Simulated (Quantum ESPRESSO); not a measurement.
# Carriers in SnO2, part 5 of 7

Aim: where do the bands of SnO2 have their extrema, how heavy are electrons and holes, and what Seebeck coefficient follows?

Quantum ESPRESSO 7.5; DFT PBEsol, scalar-relativistic, plane waves, GBRV ultrasoft pseudopotentials.

So far, gap on the ground-state mesh (eV): step 2 (a first look on a coarse mesh) 1.78; step 3 (relaxing the structure) 2.08. The relaxed cell has a = 8.897 Å (conventional setting).

**6. Bands along a path**

Eigenvalues along a path through the zone show the dispersion between the points of the mesh.

A path through the symmetry points, for the eye.

File bands.in:

```
&CONTROL
  verbosity = 'high'
  calculation = 'bands'
  prefix      = 'x'
  outdir      = './tmp'
  pseudo_dir  = './pseudo'
/
&SYSTEM
  nbnd = 70
  ibrav       = 0
  nat         = 12
  ntyp        = 2
  ecutwfc     = 45.0
  ecutrho     = 270.0
  occupations = 'fixed'
/
&ELECTRONS
  diago_full_acc = .true.
  diago_thr_init = 1.0d-9
  conv_thr         = 1.0d-12
  mixing_beta      = 0.7
  electron_maxstep = 100
/
ATOMIC_SPECIES
 Sn    118.7100  Sn.upf
 O      15.9990  O.upf
CELL_PARAMETERS angstrom
     0.000000000    4.448377081    4.448377081
     4.448377081    0.000000000    4.448377081
     4.448377081    4.448377081    0.000000000
ATOMIC_POSITIONS crystal
 Sn     0.125000000   0.125000000   0.625000000
 Sn     0.625000000   0.125000000   0.125000000
 Sn     0.125000000   0.625000000   0.125000000
 Sn     0.125000000   0.125000000   0.125000000
 O      0.889881770   0.889881770   0.889881770
 O      0.889881770   0.330354691   0.889881770
 O      0.889881770   0.889881770   0.330354691
 O      0.330354691   0.889881770   0.889881770
 O      0.919645309   0.360118230   0.360118230
 O      0.360118230   0.360118230   0.919645309
 O      0.360118230   0.919645309   0.360118230
 O      0.360118230   0.360118230   0.360118230
K_POINTS crystal
 50
   0.000000000  0.000000000  0.000000000 1
   0.062500000  0.000000000  0.062500000 1
   0.125000000  0.000000000  0.125000000 1
   0.187500000  0.000000000  0.187500000 1
   0.250000000  0.000000000  0.250000000 1
   0.312500000  0.000000000  0.312500000 1
   0.375000000  0.000000000  0.375000000 1
   0.437500000  0.000000000  0.437500000 1
      [... 42 more points cut here ...]
```

Run with:

```sh
> OMP_NUM_THREADS=1 mpirun -n 4 pw.x -nk 4 -in bands.in > bands.out
```

Log:

```text
[banner, memory and clock lines left out]
Program PWSCF v.7.5

     Atomic positions and unit cell read from directory:
     ./tmp/x.save/

     Message from routine setup:
     using ibrav=0 with symmetry is DISCOURAGED, use correct ibrav instead

     G-vector sticks info

     bravais-lattice index     =            0
     lattice parameter (alat)  =      11.8882  a.u.
     unit-cell volume          =    1188.0409 (a.u.)^3
     number of atoms/cell      =           12
     number of atomic types    =            2
     number of electrons       =       104.00
     number of Kohn-Sham states=           70
     kinetic-energy cutoff     =      45.0000  Ry
     charge density cutoff     =     270.0000  Ry
     Exchange-correlation= SLA  PW   PSX  PSC
                           (   1   4  10   8   0   0   0)

     celldm(1)=  11.888182  celldm(2)=   0.000000  celldm(3)=   0.000000
     celldm(4)=   0.000000  celldm(5)=   0.000000  celldm(6)=   0.000000

     crystal axes: (cart. coord. in units of alat)
               a(1) = (   0.000000   0.707107   0.707107 )
               a(2) = (   0.707107   0.000000   0.707107 )
               a(3) = (   0.707107   0.707107   0.000000 )

     reciprocal axes: (cart. coord. in units 2 pi/alat)
               b(1) = ( -0.707107  0.707107  0.707107 )
               b(2) = (  0.707107 -0.707107  0.707107 )
               b(3) = (  0.707107  0.707107 -0.707107 )

     PseudoPot. # 1 for Sn read from file:
     ./pseudo/Sn.upf
     Pseudo is Ultrasoft + core correction, Zval = 14.0
     Using radial grid of  891 points,  6 beta functions with:
                l(1) =   0
                l(2) =   0
                l(3) =   1
                l(4) =   1
                l(5) =   2
                l(6) =   2
     Q(r) pseudized with  8 coefficients,  rinner =    1.350   1.350   1.350
                                                       1.350   1.350

     PseudoPot. # 2 for O  read from file:
     ./pseudo/O.upf
     Pseudo is Ultrasoft + core correction, Zval =  6.0
     Using radial grid of  737 points,  5 beta functions with:
                l(1) =   0
                l(2) =   0
                l(3) =   1
                l(4) =   1
                l(5) =   2
     Q(r) pseudized with  8 coefficients,  rinner =    0.900   0.900   0.900
                                                       0.900   0.900

     atomic species   valence    mass     pseudopotential
     Sn               14.00   118.71000     Sn( 1.00)
     O                 6.00    15.99900     O ( 1.00)

     48 Sym. Ops., with inversion, found (24 have fractional translation)

   Cartesian axes

     site n.     atom                  positions (alat units)
         1        Sn     tau(   1) = (   0.5303301   0.5303301   0.1767767  )
         2        Sn     tau(   2) = (   0.1767767   0.5303301   0.5303301  )
         3        Sn     tau(   3) = (   0.5303301   0.1767767   0.5303301  )
         4        Sn     tau(   4) = (   0.1767767   0.1767767   0.1767767  )
         5        O      tau(   5) = (   1.2584829   1.2584829   1.2584829  )
         6        O      tau(   6) = (   0.8628375   1.2584829   0.8628375  )
         7        O      tau(   7) = (   0.8628375   0.8628375   1.2584829  )
         8        O      tau(   8) = (   1.2584829   0.8628375   0.8628375  )
         9        O      tau(   9) = (   0.5092841   0.9049295   0.9049295  )
        10        O      tau(  10) = (   0.9049295   0.9049295   0.5092841  )
        11        O      tau(  11) = (   0.9049295   0.5092841   0.9049295  )
        12        O      tau(  12) = (   0.5092841   0.5092841   0.5092841  )

   Crystallographic axes

     site n.     atom                  positions (cryst. coord.)
         1        Sn     tau(   1) = (  0.1250000  0.1250000  0.6250000  )
         2        Sn     tau(   2) = (  0.6250000  0.1250000  0.1250000  )
         3        Sn     tau(   3) = (  0.1250000  0.6250000  0.1250000  )
         4        Sn     tau(   4) = (  0.1250000  0.1250000  0.1250000  )
         5        O      tau(   5) = (  0.8898818  0.8898818  0.8898818  )
         6        O      tau(   6) = (  0.8898818  0.3303547  0.8898818  )
         7        O      tau(   7) = (  0.8898818  0.8898818  0.3303547  )
         8        O      tau(   8) = (  0.3303547  0.8898818  0.8898818  )
         9        O      tau(   9) = (  0.9196453  0.3601182  0.3601182  )
        10        O      tau(  10) = (  0.3601182  0.3601182  0.9196453  )
        11        O      tau(  11) = (  0.3601182  0.9196453  0.3601182  )
        12        O      tau(  12) = (  0.3601182  0.3601182  0.3601182  )

     number of k points=    50
                       cart. coord. in units 2pi/alat
        k(    1) = (   0.0000000   0.0000000   0.0000000), wk =   0.0400000
        k(    2) = (   0.0000000   0.0883883   0.0000000), wk =   0.0400000
        k(    3) = (   0.0000000   0.1767767   0.0000000), wk =   0.0400000
        k(    4) = (  -0.0000000   0.2651650   0.0000000), wk =   0.0400000
        k(    5) = (   0.0000000   0.3535534   0.0000000), wk =   0.0400000
        k(    6) = (   0.0000000   0.4419417  -0.0000000), wk =   0.0400000
        [...]

                       cryst. coord.
        k(    1) = (   0.0000000   0.0000000   0.0000000), wk =   0.0400000
        k(    2) = (   0.0625000   0.0000000   0.0625000), wk =   0.0400000
        k(    3) = (   0.1250000   0.0000000   0.1250000), wk =   0.0400000
        k(    4) = (   0.1875000   0.0000000   0.1875000), wk =   0.0400000
        k(    5) = (   0.2500000   0.0000000   0.2500000), wk =   0.0400000
        k(    6) = (   0.3125000   0.0000000   0.3125000), wk =   0.0400000
        [...]

     Dense  grid:    89115 G-vectors     FFT dimensions: (  64,  64,  64)

     Smooth grid:    48455 G-vectors     FFT dimensions: (  60,  60,  60)

     Dynamical RAM for                 wfc:       6.47 MB

     Dynamical RAM for     wfc (w. buffer):       6.47 MB

     Dynamical RAM for           str. fact:       2.72 MB

     Dynamical RAM for           local pot:       0.00 MB

     Dynamical RAM for          nlocal pot:      16.26 MB

     Dynamical RAM for                qrad:       2.64 MB

     Dynamical RAM for          rho,v,vnew:      10.08 MB

     Dynamical RAM for           G-vectors:       5.47 MB

     Dynamical RAM for          h,s,v(r/c):       0.90 MB

     Dynamical RAM for          <psi|beta>:       0.19 MB

     Dynamical RAM for                 psi:      12.94 MB

     Dynamical RAM for                hpsi:      12.94 MB

     Dynamical RAM for                spsi:      12.94 MB

     Dynamical RAM for      wfcinit/wfcrot:      13.05 MB

     Dynamical RAM for           addusdens:      66.97 MB

     Check: negative core charge=   -0.000003

     The potential is recalculated from file :
     ./tmp/x.save/charge-density

     Starting wfcs are   68 randomized atomic wfcs +    2 random wfcs

     Band Structure Calculation
     Davidson diagonalization with overlap

     Computing kpt #:     1  of    13 on this pool

     Computing kpt #:     2  of    13 on this pool

     Computing kpt #:     3  of    13 on this pool

     Computing kpt #:     4  of    13 on this pool

     Computing kpt #:     5  of    13 on this pool

     Computing kpt #:     6  of    13 on this pool

     Computing kpt #:     7  of    13 on this pool

     Computing kpt #:     8  of    13 on this pool

     Computing kpt #:     9  of    13 on this pool

     Computing kpt #:    10  of    13 on this pool

     Computing kpt #:    11  of    13 on this pool

     Computing kpt #:    12  of    13 on this pool

     Computing kpt #:    13  of    13 on this pool

     ethr =  1.00E-09,  avg # of iterations = 48.4

     End of band structure calculation

          k = 0.0000 0.0000 0.0000 (  5985 PWs)   bands (ev):

   -14.9639 -14.9639 -14.9639 -14.3954 -14.1274 -14.1274 -13.9630 -13.9630
   -13.9630 -13.9444 -13.9444 -13.9444 -13.8871 -13.8871 -13.7536 -13.7536
   -13.7536 -13.7131 -13.7131 -13.7131 -12.3875 -11.4427 -10.8227 -10.8227
   -10.8227  -9.1427  -9.1427  -9.1427  -0.7811  -0.7811  -0.7811   0.7642
     0.7642   1.3677   1.6730   3.1353   3.1353   3.1353   3.3796   3.3796
     3.3796   4.8747   4.8747   5.1925   5.1925   5.1925   5.2536   5.2536
     5.2536   5.6595   5.6595   5.6595   7.7388  11.2042  11.2042  11.2042
    11.7196  11.7196  11.7196  14.5893  16.3813  16.3813  16.8825  17.3126
    17.3126  17.3126  17.4064  17.4064  17.4224  17.4224

          k = 0.0000 0.0884 0.0000 (  6058 PWs)   bands (ev):

   -14.9578 -14.9578 -14.9575 -14.3900 -14.1335 -14.1245 -13.9636 -13.9617
   -13.9617 -13.9527 -13.9527 -13.9443 -13.8935 -13.8879 -13.7595 -13.7548
   -13.7548 -13.7181 -13.7181 -13.7175 -12.3802 -11.4532 -10.8107 -10.8107
   -10.8046  -9.1601  -9.1500  -9.1500  -0.7726  -0.7726  -0.7559   0.7851
     0.7971   1.3675   1.6841   3.0957   3.1281   3.1281   3.3456   3.3873
     3.3873   4.8164   4.8821   5.1629   5.1629   5.1900   5.2192   5.2526
     5.2526   5.6368   5.6575   5.6575   7.8279  11.2051  11.2291  11.2291
    11.7613  11.7613  11.7718  14.6031  16.3267  16.3758  16.8424  17.0735
    17.2721  17.2721  17.3425  17.4232  17.4232  17.4239

          k = 0.0000 0.1768 0.0000 (  6058 PWs)   bands (ev):

[...]
17.1392  17.1392  17.4181  17.4384  17.4384  17.4775

          k =-0.0000 0.2652 0.0000 (  6058 PWs)   bands (ev):

[...]
16.9091  16.9091  17.4894  17.4894  17.5128  17.5649

     [... levels at further points cut ...]
          k = 0.0000 0.7071 0.0000 (  6074 PWs)   bands (ev):

   -14.7250 -14.7250 -14.5824 -14.5824 -14.2637 -14.2637 -14.0712 -14.0712
   -13.9651 -13.9651 -13.9580 -13.9580 -13.9020 -13.9020 -13.8778 -13.8778
   -13.8355 -13.8355 -13.7467 -13.7467 -11.9537 -11.9537 -10.4798 -10.4798
    -9.9784  -9.9784  -9.3725  -9.3725  -0.5463  -0.5463   0.5554   0.5554
     1.9293   1.9293   2.1313   2.1313   2.6017   2.6017   2.9117   2.9117
     3.8632   3.8632   4.2992   4.2992   4.8399   4.8399   5.0710   5.0710
     5.1005   5.1005   5.6308   5.6308  10.4005  10.4005  11.7736  11.7736
    13.2273  13.2273  13.9450  13.9450  15.5730  15.5730  15.9691  15.9691
    16.1926  16.1926  17.5738  17.5738  18.2654  18.2654

     XML data file, pseudopotentials, collected wavefunctions
```

Wall time 2 min (4 MPI ranks of Arm Neoverse V2, shared host); peak memory 0.13 GiB; 8 min of CPU time.

Electronic bands along the path, in eV, zero at the Fermi or highest occupied level of the dense run; v1 is the highest filled band, c1 the lowest empty one:

| point | v4 | v3 | v2 | v1 | c1 | c2 | c3 | c4 |
| --- | --- | --- | --- | --- | --- | --- | --- | --- |
| Γ | -0.41 | 0.00 | 0.00 | 0.00 | 2.08 | 5.54 | 5.54 | 5.54 |
| halfway | -0.47 | -0.32 | -0.02 | -0.02 | 3.17 | 5.48 | 5.85 | 5.85 |
| X | -0.56 | -0.56 | -0.03 | -0.03 | 4.74 | 4.74 | 6.11 | 6.11 |
| halfway | -0.52 | -0.50 | -0.06 | -0.04 | 4.70 | 4.81 | 6.09 | 6.11 |
| U | -0.45 | -0.39 | -0.15 | -0.09 | 4.53 | 5.00 | 6.04 | 6.07 |
| jump to K | -0.45 | -0.39 | -0.15 | -0.09 | 4.53 | 5.00 | 6.04 | 6.07 |
| halfway | -0.29 | -0.18 | -0.16 | -0.09 | 3.22 | 5.57 | 5.79 | 5.84 |
| Γ | -0.41 | 0.00 | 0.00 | 0.00 | 2.08 | 5.54 | 5.54 | 5.54 |
| halfway | -0.36 | -0.14 | -0.08 | -0.08 | 2.90 | 5.59 | 5.74 | 5.74 |
| L | -0.27 | -0.27 | -0.21 | -0.21 | 3.78 | 5.35 | 5.93 | 5.93 |
| halfway | -0.36 | -0.28 | -0.21 | -0.16 | 4.12 | 5.28 | 5.96 | 6.00 |
| W | -0.35 | -0.35 | -0.16 | -0.16 | 4.79 | 4.79 | 6.06 | 6.06 |
| halfway | -0.46 | -0.46 | -0.08 | -0.08 | 4.77 | 4.77 | 6.09 | 6.09 |
| X | -0.56 | -0.56 | -0.03 | -0.03 | 4.74 | 4.74 | 6.11 | 6.11 |

On this path the gap is direct, 2.08 eV, with the valence top at Γ and the conduction bottom at Γ.

(Continued in part 6 of 7.)

[Launcher and loader lines and one remark on files are left out of these logs.]

[Logs are printed without paths, hosts, clocks, repeated set-up lines and the standing remarks that a program may print on its own settings, such as how far it seeks lower states.]

[Hosts, paths, dates, database ids (printed as entryN), source tags and the programs' standing remarks are cut or masked in the printed files.]
